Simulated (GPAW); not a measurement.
Consider TiH (Fm-3m).

```xyz
2
Lattice="0.0000 2.0897 2.0897 2.0897 0.0000 2.0897 2.0897 2.0897 0.0000" Properties=species:S:1:pos:R:3 pbc="T T T"
Ti    0.0000    0.0000    0.0000
H     2.0897    2.0897    2.0897
```

Absorber: atom 1, with 12 Ti at 2.96 Å (cuboctahedral, site symmetry m-3m). Method: GPAW, LDA, excited-electron core hole (neutral cell), 26-atom cell with 6.6 Å between holes, 6×6×6 k points, dipole transitions, Gaussian full width 0.9 eV up to 4 eV, rising linearly to 3.5 eV at 25 eV.

What does the Ti L₃ edge look like?

Main maxima up to 30 eV above the zero (height): 0.7 eV (4.29), 2.6 eV (3.81), 6.9 eV (1.28) and 21.4 eV (0.45). At an L edge the dipole rule selects empty d (and weakly s) states on the absorber, and the strong line at the onset measures the empty part of its d band. 2p–3d multiplets, which reshape such L edges, aren't in a one-electron spectrum. The total-energy difference is 454.86 eV. Two terms are added: -1.48 eV, since the hole is spin-paired here and a spin-polarised one costs that much less in the free atom (computed apart); −2.13 eV, a third of the tabulated L₂–L₃ splitting, since the scalar-relativistic hole is their mean. The photon energy is then 451.24 eV. The tabulated edge of the element is 453.8 eV. The functional leaves an error of a few eV in such absolute values.

The Ti L₃ spectrum (energy from the lowest empty level; intensity scaled to a mean of 1 over the first 20 eV):

| E (eV) | intensity |
| --- | --- |
| -2.0 | 0.00 |
| -1.4 | 0.00 |
| -0.8 | 0.09 |
| -0.2 | 1.38 |
| 0.4 | 3.89 |
| 1.0 | 4.01 |
| 1.6 | 3.22 |
| 2.2 | 3.53 |
| 2.8 | 3.71 |
| 3.4 | 2.15 |
| 4.0 | 0.91 |
| 4.6 | 0.52 |
| 5.2 | 0.32 |
| 5.8 | 0.38 |
| 6.4 | 0.93 |
| 7.0 | 1.28 |
| 7.6 | 0.86 |
| 8.2 | 0.49 |
| 8.8 | 0.41 |
| 9.4 | 0.41 |
| 10.0 | 0.39 |
| 10.6 | 0.35 |
| 11.2 | 0.32 |
| 11.8 | 0.30 |
| 12.4 | 0.29 |
| 13.0 | 0.28 |
| 13.6 | 0.28 |
| 14.2 | 0.29 |
| 14.8 | 0.32 |
| 15.4 | 0.36 |
| 16.0 | 0.41 |
| 16.6 | 0.43 |
| 17.2 | 0.43 |
| 17.8 | 0.40 |
| 18.4 | 0.38 |
| 19.0 | 0.38 |
| 19.6 | 0.41 |
| 20.2 | 0.43 |
| 20.8 | 0.45 |
| 21.4 | 0.45 |
| 22.0 | 0.45 |
| 22.6 | 0.44 |
| 23.2 | 0.42 |
| 23.8 | 0.40 |
| 24.4 | 0.37 |
| 25.0 | 0.33 |
| 25.6 | 0.31 |
| 26.2 | 0.30 |
| 26.8 | 0.30 |
| 27.4 | 0.31 |
| 28.0 | 0.33 |
| 28.6 | 0.34 |
| 29.2 | 0.35 |
| 29.8 | 0.35 |
| 30.4 | 0.33 |
| 31.0 | 0.32 |
| 31.6 | 0.30 |

One-electron theory leaves out the 2p–3d multiplets that shape measured L edges of 3d elements, and the L₂ edge isn't added. The structure is a computed Materials Project entry and may be a hypothetical form.

Run times and hardware (GPAW, LDA, TiH, cutoff 430 eV), all on 4 MPI ranks of Arm Neoverse V2, shared host:

| run | atoms | k-mesh | spectrum's k-mesh | empty bands | core hole | wall time |
| --- | --- | --- | --- | --- | --- | --- |
| SCF | 2 | 10×10×10 | – | – | – | 3.5 s |
| core-level spectrum | 26 | 5×5×5 | 6×6×6 | 209 | XCH | 10 min |

[Banner, clock and machine lines of the logs are left out without a mark of their own.]

[Logs are printed without paths, hosts, clocks, repeated set-up lines and the standing remarks that a program may print on its own settings, such as how far it seeks lower states.]

[Hosts, paths, dates, database ids (printed as entryN), source tags and the programs' standing remarks are cut or masked in the printed files.]

[Lists of maxima count a maximum above −3 eV only where it reaches 4 % of the highest in the window and stands out from its surroundings by 2 % of it (1.5 % where it reaches 55 %); shoulders and weaker maxima are passed over, and of the rest the first, up to two pre-edge ones and the few strongest are named.]
